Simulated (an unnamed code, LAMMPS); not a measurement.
**What do other settings change for water on KCl(100) at 300 K (164 atoms)?**

The cell holds 164 atoms: 16 K, 16 Cl, 44 O and 88 H. Its edges and angles: a = 12.580 Å, b = 12.580 Å, c = 14.087 Å, α = 90.0°, β = 90.0°, γ = 90.0°. It derives from KCl (KCl(100), 2 layers, 2 x 2 surface cells, a = 6.29 A). 44 H2O placed at random, at 0.997 g/cm³, on a fixed slab of KCl(100), 2 layers, 2 x 2 surface cells, a = 6.29 Å, filling the gap to the slab's periodic image; overlaps pushed apart, then 10 ps at 400 K with Joung-Cheatham ions (J. Phys. Chem. B 112, 9020 (2008)); SPC/E water (Berendsen, Grigera and Straatsma, J. Phys. Chem. 91, 6269 (1987)). Snapshot after 20 ps at 300 K and fixed volume. Regions: solid, 32 atoms (16 K and 16 Cl); liquid, 132 atoms (44 O and 88 H).

Geometry: as built.

Reference run: Kohn-Sham DFT, PBE+D4, PAW (set soft_2), plane waves (unnamed code), cutoff 420 eV, Γ point, gaussian smearing of 0.05 eV.

- r.m.s. force component: 0.475 eV/Å
- pressure: -1.416 GPa
- gap (highest filled to lowest empty level): 4.119 eV
- SCF cycles: 9
- time: 33 s on 8 threads of Arm Neoverse V1, shared host

Variants, in no order:
A. cutoff 250 eV
B. cutoff 350 eV
C. functional HSE06+D4

**Question.** Rank the variants by how far their forces lie from the reference's, least first.

B, A, C.

| variant | Δ force, r.m.s. (meV/Å) | share of r.m.s. force (%) |
| --- | --- | --- |
| B. cutoff 350 eV | 8.76 | 1.84 |
| A. cutoff 250 eV | 125 | 26.3 |
| C. functional HSE06+D4 | 319 | 67.1 |

[Hosts, paths, dates, database ids (printed as entryN), source tags and the programs' standing remarks are cut or masked in the printed files.]
